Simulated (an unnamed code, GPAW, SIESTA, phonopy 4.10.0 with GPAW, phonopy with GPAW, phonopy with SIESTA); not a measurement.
# YB6 (Pm-3m): modes at Γ in several programs

Aim: the zone-centre modes of YB6 (Pm-3m) from the forces on displaced atoms, in more than one program.

Program: GPAW 26.7.0. Level of theory: DFT LDA, scalar-relativistic, plane waves, GPAW PAW setups (first level). Results are calculated unless marked as measured.

The database entry behind the starting cell differs from later determinations by our own check (about 0.3 % long, ideal inner coordinate), so it need not match the best structure at ambient conditions.

## (1) Starting point

The structure is cubic, space group Pm-3m (No. 221). Conventional cell: a = 4.113 Å, b = 4.113 Å, c = 4.113 Å, α = 90.00°, β = 90.00°, γ = 90.00°. Nearest to Y lie 24 B at 3.03 Å. Nearest to B lie 6 B at 1.70 to 2.41 Å and 4 Y at 3.03 Å. Farther neighbours are not listed.

As a file:

```cif
data_structure
_symmetry_space_group_name_H-M 'Pm-3m'
_symmetry_Int_Tables_number 221
_cell_length_a 4.1130
_cell_length_b 4.1130
_cell_length_c 4.1130
_cell_angle_alpha 90.000
_cell_angle_beta 90.000
_cell_angle_gamma 90.000
_cell_volume 69.58
loop_
_atom_site_label
_atom_site_type_symbol
_atom_site_symmetry_multiplicity
_atom_site_Wyckoff_symbol
_atom_site_fract_x
_atom_site_fract_y
_atom_site_fract_z
_atom_site_occupancy
Y1 Y 1 a 0.00000 0.00000 0.00000 1
B1 B 6 f 0.20700 0.50000 0.50000 1
```

## (2) A probe with smearing

A cheap run with smearing and empty bands tells whether the crystal has a gap, which sets the smearing width and the k meshes later on.

This step: DFT LDA, scalar-relativistic, plane waves, PAW (unnamed code).

Contents of input.yaml:

```yaml
crystal:
  lattice:
    - [4.113, 0.0, 0.0]
    - [0.0, 4.113, 0.0]
    - [0.0, 0.0, 4.113]
  atoms:
    - { symbol: "Y", position: [0.0, 0.0, 0.0] }
    - { symbol: B, position: [0.207, 0.5, 0.5] }
    - { symbol: B, position: [0.5, 0.207, 0.5] }
    - { symbol: B, position: [0.793, 0.5, 0.5] }
    - { symbol: B, position: [0.5, 0.793, 0.5] }
    - { symbol: B, position: [0.5, 0.5, 0.207] }
    - { symbol: B, position: [0.5, 0.5, 0.793] }
kpoints:
  mp_grid: { grid: [4, 4, 4] }
hamiltonian:
  xc: lda
scf:
  occupations: { method: gaussian, width: 0.1 }
output:
  forces: true
  stress: true
  eigenvalues: true
```

Command:

```console
$ dft run input.yaml --threads 4 --pin off --max-ram 9216MiB --backend cpu --events-out ev --progress --plain --runs-dir out
```

Numbers of over 12 decimals in the logs are rounded to 6 here.

Log:

```text
Engine: dft, x86_64-unknown-linux-gnu
Pseudopotentials: kind: paw
Pseudopotential: Y, paw, valence charge 11, recommended cutoff 420 eV (normal), Y.paw
Pseudopotential: B, paw, valence charge 3, recommended cutoff 420 eV (normal), B.paw
Functional definition: SPW92
  exchange = slater_x
  correlation = pw_c
Crystal: 7 atoms, lattice volume = 69.579 Å³
Basis set: ecut = 420 eV, 1357 PW (Γ)
Bands: 22, of which v1, the nominal top of the filled ones, is band 15 counted from 1 (14 counted from 0)
Symmetry: 48 space group operations
Space group: Pm-3m (ITA 221), of the structure as read, at distance tolerance 4.1e-5 Å
k-points: 10 of 64
Non-local potential: Y, projectors of the file, l = 0: 3, l = 1: 2, l = 2: 2, l = 3: 1
Non-local potential: B, projectors of the file, l = 0: 2, l = 1: 2, l = 2: 1
PAW form: soft (Blöchl's): semilocal exchange-correlation on the pseudo side does not see the compensation charge
[...]
atom   2  B     -1.86184667     0.00000000     0.00000000
  atom   3  B     -0.00000000    -1.86184667     0.00000000
  atom   4  B      1.86184667    -0.00000000     0.00000000
  atom   5  B      0.00000000     1.86184667    -0.00000000
  atom   6  B     -0.00000000    -0.00000000    -1.86184667
  atom   7  B      0.00000000     0.00000000     1.86184667
  max |Σ_I F_I| component: 4.41e-16 eV/Å
--- Stress (GPa, compression-positive) ---
       -6.286864      -0.000000       0.000000
       -0.000000      -6.286864       0.000000
        0.000000      -0.000000      -6.286864
  P = ⅓ Tr σ = -6.2869 GPa (-62.869 kbar)
--- Band table (eV; the first three rows and the last of 10) ---
  k-point 0: bands = [... 11 lower, 8.8382, 8.8382, 8.8382, 12.1409, 12.1409, 12.5422, 12.5422, 12.5422, ... 2 higher]
  k-point 1: bands = [... 11 lower, 7.8470, 7.8470, 9.0857, 9.8182, 12.6445, 12.7915, 12.7915, 13.2193, ... 2 higher]
  k-point 2: bands = [... 11 lower, 7.1527, 7.8915, 8.6795, 9.4046, 12.2518, 12.2518, 12.5303, 13.1045, ... 2 higher]
  k-point 9: bands = [... 11 lower, 8.5318, 8.5318, 8.5318, 13.5989, 13.8033, 13.8033, 14.1120, 14.1120, ... 2 higher]
[key lines of the parts left out:]
SCF converged after 6 iterations
Free energy (F): -4646.780930 eV
Fermi energy:    11.140491 eV
```

The job ended after 0.32 s (4 threads of Intel Xeon Platinum 8559C (Emerald Rapids), shared host; peak memory 0.38 GiB).

Worked out from the results:

```yaml
pressure: -6.287 GPa
volume_per_atom: 9.940 Å³
gap_on_the_k_mesh: 0 eV
```

No gap opens on this mesh, so smearing is kept; the start stands at -6.3 GPa.

## (3) The level's own cell, GPAW LDA

A level has its own equilibrium cell, which is sought here; levels that aren't relaxed below take the first one's cell. Plane waves don't move with the atoms and converge with the cutoff; the PAW setups add fixed atomic parts.

This step: DFT LDA, scalar-relativistic, plane waves, GPAW PAW setups (GPAW 26.7.0).

Contents of relax.py:

```python
import os
import numpy as np
from ase.io import read, write
from gpaw import GPAW, PW, FermiDirac
from ase.constraints import FixSymmetry
from ase.optimize import BFGS
from ase.filters import FrechetCellFilter

def calculator(label):
    return GPAW(mode=PW(850), xc='LDA', kpts={'size': (10, 10, 10), 'gamma': True}, occupations=FermiDirac(0.1),
                convergence={'forces': 1e-4, 'density': 1e-7}, maxiter=200, txt=label + '.txt')

atoms = read('POSCAR')
atoms.set_constraint(FixSymmetry(atoms, symprec=1e-3))
atoms.calc = calculator('relax')
opt = BFGS(FrechetCellFilter(atoms), trajectory='relax.traj')
if not opt.run(fmax=0.002, steps=80):
    raise RuntimeError('relaxation not converged')
print('cell', atoms.cell.cellpar().round(4), 'volume per atom', round(atoms.get_volume() / len(atoms), 4))
```

Contents of POSCAR:

```
Y  B 
 1.0000000000000000
     4.1130000000000004    0.0000000000000000    0.0000000000000000
     0.0000000000000000    4.1130000000000004    0.0000000000000000
     0.0000000000000000    0.0000000000000000    4.1130000000000004
 Y   B  
   1   6
Direct
  0.0000000000000000  0.0000000000000000  0.0000000000000000
  0.2070000000000000  0.5000000000000000  0.5000000000000000
  0.5000000000000000  0.2070000000000000  0.5000000000000000
  0.7929999999999999  0.5000000000000000  0.5000000000000000
  0.5000000000000000  0.7929999999999999  0.5000000000000000
  0.5000000000000000  0.5000000000000000  0.2070000000000000
  0.5000000000000000  0.5000000000000000  0.7929999999999999
```

Command:

```console
$ mpirun -n 4 gpaw python relax.py
```

Log:

```text
[clock times left out]
Step          Energy          fmax
BFGS:    0      -52.718474        1.971233
BFGS:    1      -52.905558        0.542482
BFGS:    2      -52.919795        0.514905
BFGS:    3      -52.964313        0.485418
BFGS:    4      -52.991852        0.449321
BFGS:    5      -53.002312        0.120886
BFGS:    6      -53.002919        0.011385
BFGS:    7      -53.002954        0.000282
cell [ 4.0383  4.0383  4.0383 90.     90.     90.    ] volume per atom 9.4077
cell [ 4.0383  4.0383  4.0383 90.     90.     90.    ] volume per atom 9.4077
cell [ 4.0383  4.0383  4.0383 90.     90.     90.    ] volume per atom 9.4077
cell [ 4.0383  4.0383  4.0383 90.     90.     90.    ] volume per atom 9.4077
```

Hardware: 4 MPI ranks.

The steps of the relaxation:

```csv
step,energy less that of the first step (eV),largest force (eV/Å),volume (Å³)
1,0.0000,1.9712,69.58
2,-0.1871,0.1352,69.40
3,-0.2013,0.0678,69.14
4,-0.2458,0.4896,67.80
5,-0.2734,0.4561,66.54
6,-0.2838,0.1231,65.81
7,-0.2844,0.0116,65.83
8,-0.2845,0.0000,65.85
```

```csv
"conventional cell, symmetrised",before,after,change
a (Å),4.113,4.038,-1.8 %
b (Å),4.113,4.038,-1.8 %
c (Å),4.113,4.038,-1.8 %
volume (Å³/atom),9.94,9.41,-5.4 %
```

The atoms that moved most (Å, as changes of fractional coordinates times the final cell):

```csv
atom,dx,dy,dz,length
B2,-0.032,0.000,0.000,0.032
B3,0.000,-0.032,0.000,0.032
B6,0.000,0.000,-0.032,0.032
B4,0.032,0.000,0.000,0.032
B7,0.000,0.000,0.032,0.032
B5,0.000,0.032,0.000,0.032
```

Final coordinates:

```xyz
7
Lattice="4.0383 0.0000 0.0000 0.0000 4.0383 0.0000 0.0000 0.0000 4.0383" Properties=species:S:1:pos:R:3 pbc="T T T"
Y     0.0000    0.0000    0.0000
B     0.8034    2.0191    2.0191
B     2.0191    0.8034    2.0191
B     3.2348    2.0191    2.0191
B     2.0191    3.2348    2.0191
B     2.0191    2.0191    0.8034
B     2.0191    2.0191    3.2348
```

Numbers from this step:

| Property | Result |
| --- | --- |
| volume per atom | 9.408 Å³ |

The cutoff is raised for this step, since the stress converges more slowly than the forces and a low one would shrink the cell.

## (4) Displaced cells, GPAW LDA (own cell)

At the zone centre all cells move alike, so single atoms of the unit cell are moved, by 0.02 Å along the few directions that symmetry leaves unlike.

Contents of forces.py:

```python
import os
import numpy as np
from ase.io import read, write
from gpaw import GPAW, PW, FermiDirac
from glob import glob
from ase.parallel import parprint, world

def calculator(label):
    return GPAW(mode=PW(600), xc='LDA', kpts={'size': (10, 10, 10), 'gamma': True}, occupations=FermiDirac(0.1),
                convergence={'forces': 1e-4, 'density': 1e-7}, maxiter=200, txt=label + '.txt')

forces = []
for name in sorted(glob('POSCAR-*')):
    atoms = read(name, format='vasp')
    atoms.calc = calculator(name.replace('POSCAR', 'disp'))
    forces.append(atoms.get_forces())
    parprint(name, 'energy', round(atoms.get_potential_energy(), 6), 'eV  largest force', round(float(abs(forces[-1]).max()), 5), 'eV/A', flush=True)
if world.rank == 0:
    np.save('forces.npy', np.array(forces))
```

Contents of POSCAR:

```
Y  B 
 1.0000000000000000
     4.0382572999999988    0.0000000000000000    0.0000000000000000
     0.0000000000000000    4.0382572999999988    0.0000000000000000
     0.0000000000000000    0.0000000000000000    4.0382572999999988
 Y   B  
   1   6
Direct
  0.0000000000000000  0.0000000000000000  0.0000000000000000
  0.1989531000000000  0.5000000000000000  0.5000000000000000
  0.5000000000000000  0.1989531000000000  0.5000000000000000
  0.8010469000000000  0.5000000000000000  0.5000000000000000
  0.5000000000000000  0.8010469000000000  0.5000000000000000
  0.5000000000000000  0.5000000000000000  0.1989531000000000
  0.5000000000000000  0.5000000000000000  0.8010469000000000
```

Contents of displace.py:

```python
import phonopy
from phonopy.interface.calculator import read_crystal_structure, write_supercells_with_displacements

cell, info = read_crystal_structure('POSCAR', interface_mode='vasp')
ph = phonopy.Phonopy(cell, supercell_matrix=[1, 1, 1], primitive_matrix='P')
ph.generate_displacements(distance=0.02)
write_supercells_with_displacements('vasp', ph.supercell, ph.supercells_with_displacements)
ph.save('phonopy_disp.yaml')
print(len(ph.supercells_with_displacements), 'displaced supercells of', len(ph.supercell), 'atoms')
```

Command:

```console
$ python displace.py
$ mpirun -n 4 gpaw python forces.py
```

Log:

```text
POSCAR-001 energy -52.927356 eV  largest force 0.03431 eV/A
POSCAR-002 energy -52.921866 eV  largest force 0.62066 eV/A
POSCAR-003 energy -52.921949 eV  largest force 0.61885 eV/A
```

Worked out from the results:

```yaml
net_force_left_over_by_displaced_cell: 0, 1.00e-5, 1.00e-5 eV/Å
```

The largest force components lie between 0.034 and 0.62 eV/Å. The forces are taken at 600 eV, well under the cutoff of the relaxation, so they carry a larger basis error.

## (5) Force constants by phonopy, GPAW LDA (own cell)

Forces over shifts give the constants, symmetry fills in the rest, and the drift of the forces is removed so that the acoustic modes vanish at Γ.

Contents of phonons.py:

```python
import numpy as np
import phonopy

ph = phonopy.load('phonopy_disp.yaml', produce_fc=False, is_nac=False)
f = np.load('forces.npy')
ph.forces = f - f.mean(axis=1, keepdims=True)
ph.produce_force_constants()
ph.symmetrize_force_constants()
ph.run_qpoints([[0, 0, 0]])
print('THz', np.round(ph.qpoints.frequencies[0], 3))
ph.set_irreps([0, 0, 0], degeneracy_tolerance=0.05)
ph.show_irreps()
```

Command:

```console
$ python phonons.py
```

Log:

```text
THz [-0.     0.     0.     3.321  3.321  3.321 16.005 16.005 16.005 16.666
 16.666 16.666 22.208 22.208 22.208 27.038 27.038 27.038 37.062 37.062
 41.849]

-------------------------------
  Irreducible representations
-------------------------------
q-point: [0. 0. 0.]
Point group: m-3m
Point group at q-point: m-3m

Original rotation matrices:

     1         2         3         4         5         6
 --------  --------  --------  --------  --------  --------
  1  0  0  -1  0  0   0 -1  0   0  1  0  -1  0  0   1  0  0
  0  1  0   0 -1  0   1  0  0  -1  0  0   0 -1  0   0  1  0
  0  0  1   0  0 -1   0  0  1   0  0 -1   0  0  1   0  0 -1

     7         8         9        10        11        12
 --------  --------  --------  --------  --------  --------
  0  1  0   0 -1  0   1  0  0  -1  0  0   0 -1  0   0  1  0
 -1  0  0   1  0  0   0 -1  0   0  1  0  -1  0  0   1  0  0
  0  0  1   0  0 -1   0  0 -1   0  0  1   0  0 -1   0  0  1

    13        14        15        16        17        18
 --------  --------  --------  --------  --------  --------
 -1  0  0   1  0  0   0  1  0   0 -1  0   0  0  1   0  0 -1
  0  1  0   0 -1  0   1  0  0  -1  0  0   1  0  0  -1  0  0
  0  0 -1   0  0  1   0  0 -1   0  0  1   0  1  0   0 -1  0

    19        20        21        22        23        24
 --------  --------  --------  --------  --------  --------
  0  0  1   0  0 -1   0  0  1   0  0 -1   0  0  1   0  0 -1
  0 -1  0   0  1  0  -1  0  0   1  0  0   0  1  0   0 -1  0
  1  0  0  -1  0  0   0 -1  0   0  1  0  -1  0  0   1  0  0

    25        26        27        28        29        30
 --------  --------  --------  --------  --------  --------
  0  0 -1   0  0  1   0  0 -1   0  0  1   0  0 -1   0  0  1
  1  0  0  -1  0  0   0 -1  0   0  1  0  -1  0  0   1  0  0
  0 -1  0   0  1  0  -1  0  0   1  0  0   0  1  0   0 -1  0

    31        32        33        34        35        36
 --------  --------  --------  --------  --------  --------
  0  0 -1   0  0  1   0  1  0   0 -1  0   1  0  0  -1  0  0
[...]
37        38        39        40        41        42
 --------  --------  --------  --------  --------  --------
[...]
43        44        45        46        47        48
 --------  --------  --------  --------  --------  --------
[...]
Transformation matrix:

 1.000  0.000  0.000
 0.000  1.000  0.000
 0.000  0.000  1.000

Rotation matrices after transformation matrix:

     E         i        C4        S4       C4^2       sgh
 --------  --------  --------  --------  --------  --------
[...]
C4        S4       C4^2       sgh       C2        sgd
 --------  --------  --------  --------  --------  --------
[...]
C4^2       sgh       C2        sgd       C3        S6
 --------  --------  --------  --------  --------  --------
[...]
C2        sgd       C3        S6        C4        S4
 --------  --------  --------  --------  --------  --------
[...]
C3        S6        C2        sgd       C3        S6
 --------  --------  --------  --------  --------  --------
[...]
C4        S4        C3        S6        C4        S4
 --------  --------  --------  --------  --------  --------
[...]
0  1  0   0 -1  0   0  0  1   0  0 -1   0  0  1   0  0 -1
  1  0  0  -1  0  0   1  0  0  -1  0  0   0 -1  0   0  1  0

    C3        S6        C2        sgd       C3        S6
 --------  --------  --------  --------  --------  --------
  0 -1  0   0  1  0  -1  0  0   1  0  0   0 -1  0   0  1  0
  0  0  1   0  0 -1   0  0  1   0  0 -1   0  0 -1   0  0  1
 -1  0  0   1  0  0   0  1  0   0 -1  0   1  0  0  -1  0  0

    C2        sgd       C3        S6        C4        S4
 --------  --------  --------  --------  --------  --------
 -1  0  0   1  0  0   0  1  0   0 -1  0   1  0  0  -1  0  0
  0  0 -1   0  0  1   0  0 -1   0  0  1   0  0 -1   0  0  1
  0 -1  0   0  1  0  -1  0  0   1  0  0   0  1  0   0 -1  0

Character table:

  1 (  -0.000): T1u
    ( 3,   0.0) ( 3, 180.0) ( 1,   0.0) ( 1, 180.0) ( 1, 180.0) ( 1,   0.0)
    ( 1,   0.0) ( 1, 180.0) ( 1, 180.0) ( 1,   0.0) ( 1, 180.0) ( 1,   0.0)
    ( 1, 180.0) ( 1,   0.0) ( 1, 180.0) ( 1,   0.0) ( 0,   0.0) ( 0,   0.0)
    ( 1, 180.0) ( 1,   0.0) ( 0,   0.0) ( 0,   0.0) ( 1,   0.0) ( 1, 180.0)
    ( 0,   0.0) ( 0,   0.0) ( 1, 180.0) ( 1,   0.0) ( 0,   0.0) ( 0,   0.0)
    ( 1,   0.0) ( 1, 180.0) ( 0,   0.0) ( 0,   0.0) ( 1,   0.0) ( 1, 180.0)
    ( 0,   0.0) ( 0,   0.0) ( 1, 180.0) ( 1,   0.0) ( 0,   0.0) ( 0,   0.0)
    ( 1, 180.0) ( 1,   0.0) ( 0,   0.0) ( 0,   0.0) ( 1,   0.0) ( 1, 180.0)

  4 (   3.321): T1u
    ( 3,   0.0) ( 3, 180.0) ( 1,   0.0) ( 1, 180.0) ( 1, 180.0) ( 1,   0.0)
    ( 1,   0.0) ( 1, 180.0) ( 1, 180.0) ( 1,   0.0) ( 1, 180.0) ( 1,   0.0)
    ( 1, 180.0) ( 1,   0.0) ( 1, 180.0) ( 1,   0.0) ( 0,   0.0) ( 0,   0.0)
    ( 1, 180.0) ( 1,   0.0) ( 0,   0.0) ( 0,   0.0) ( 1,   0.0) ( 1, 180.0)
    ( 0,   0.0) ( 0,   0.0) ( 1, 180.0) ( 1,   0.0) ( 0,   0.0) ( 0,   0.0)
    ( 1,   0.0) ( 1, 180.0) ( 0,   0.0) ( 0,   0.0) ( 1,   0.0) ( 1, 180.0)
    ( 0,   0.0) ( 0,   0.0) ( 1, 180.0) ( 1,   0.0) ( 0,   0.0) ( 0,   0.0)
    ( 1, 180.0) ( 1,   0.0) ( 0,   0.0) ( 0,   0.0) ( 1,   0.0) ( 1, 180.0)

  7 (  16.005): T2u
[...]
10 (  16.666): T1g
[...]
13 (  22.208): T2g
[...]
16 (  27.038): T1u
[...]
19 (  37.062): Eg
[...]
21 (  41.849): A1g
    ( 1,   0.0) ( 1,   0.0) ( 1,   0.0) ( 1,   0.0) ( 1,   0.0) ( 1,   0.0)
    ( 1,   0.0) ( 1,   0.0) ( 1,   0.0) ( 1,   0.0) ( 1,   0.0) ( 1,   0.0)
    ( 1,   0.0) ( 1,   0.0) ( 1,   0.0) ( 1,   0.0) ( 1,   0.0) ( 1,   0.0)
    ( 1,   0.0) ( 1,   0.0) ( 1,   0.0) ( 1,   0.0) ( 1,   0.0) ( 1,   0.0)
    ( 1,   0.0) ( 1,   0.0) ( 1,   0.0) ( 1,   0.0) ( 1,   0.0) ( 1,   0.0)
    ( 1,   0.0) ( 1,   0.0) ( 1,   0.0) ( 1,   0.0) ( 1,   0.0) ( 1,   0.0)
    ( 1,   0.0) ( 1,   0.0) ( 1,   0.0) ( 1,   0.0) ( 1,   0.0) ( 1,   0.0)
    ( 1,   0.0) ( 1,   0.0) ( 1,   0.0) ( 1,   0.0) ( 1,   0.0) ( 1,   0.0)
```

Numbers from this step:

- highest optical zone-centre mode (no LO-TO term): 1396 cm⁻¹
- lowest optical zone-centre mode: 110.8 cm⁻¹

No LO-TO term; unit eigenvectors of the mass-weighted matrix. Modes at Γ, with each element's share of the kinetic energy:

```csv
mode,frequency (cm⁻¹),symmetry,Y %,B %
1,0.0,T1u,58,42
2,0.0,T1u,58,42
3,0.0,T1u,58,42
4,110.8,T1u,42,58
5,110.8,T1u,42,58
6,110.8,T1u,42,58
7,533.9,T2u,0,100
8,533.9,T2u,0,100
9,533.9,T2u,0,100
10,555.9,T1g,0,100
11,555.9,T1g,0,100
12,555.9,T1g,0,100
13,740.8,T2g,0,100
14,740.8,T2g,0,100
15,740.8,T2g,0,100
16,901.9,T1u,0,100
17,901.9,T1u,0,100
18,901.9,T1u,0,100
19,1236.3,Eg,0,100
20,1236.3,Eg,0,100
21,1395.9,A1g,0,100
```

Displacements in mode 4 (110.8 cm⁻¹), the largest set to 1:
```
Y1   0.00 -0.26  0.71
B2   0.00  0.36 -0.96
B3   0.00  0.37 -0.96
B4   0.00  0.36 -0.96
B5   0.00  0.37 -0.96
B6   0.00  0.36 -1.00
B7   0.00  0.36 -1.00
```

Displacements in mode 13 (740.8 cm⁻¹), the largest set to 1:
```
Y1   0.00  0.00  0.00
B2   0.00 -0.04 -0.08
B3  -0.04  0.00 -1.00
B4   0.00  0.04  0.08
B5   0.04  0.00  1.00
B6  -0.08 -1.00  0.00
B7   0.08  1.00  0.00
```

The lowest optical mode at Γ lies at 111 cm⁻¹.

[end of part 1 of 2]

[Host names and launcher messages were left out of these logs when they were recorded.]

[Logs are printed without paths, hosts, clocks, repeated set-up lines and the standing remarks that a program may print on its own settings, such as how far it seeks lower states.]

[Hosts, paths, dates, database ids (printed as entryN), source tags and the programs' standing remarks are cut or masked in the printed files.]
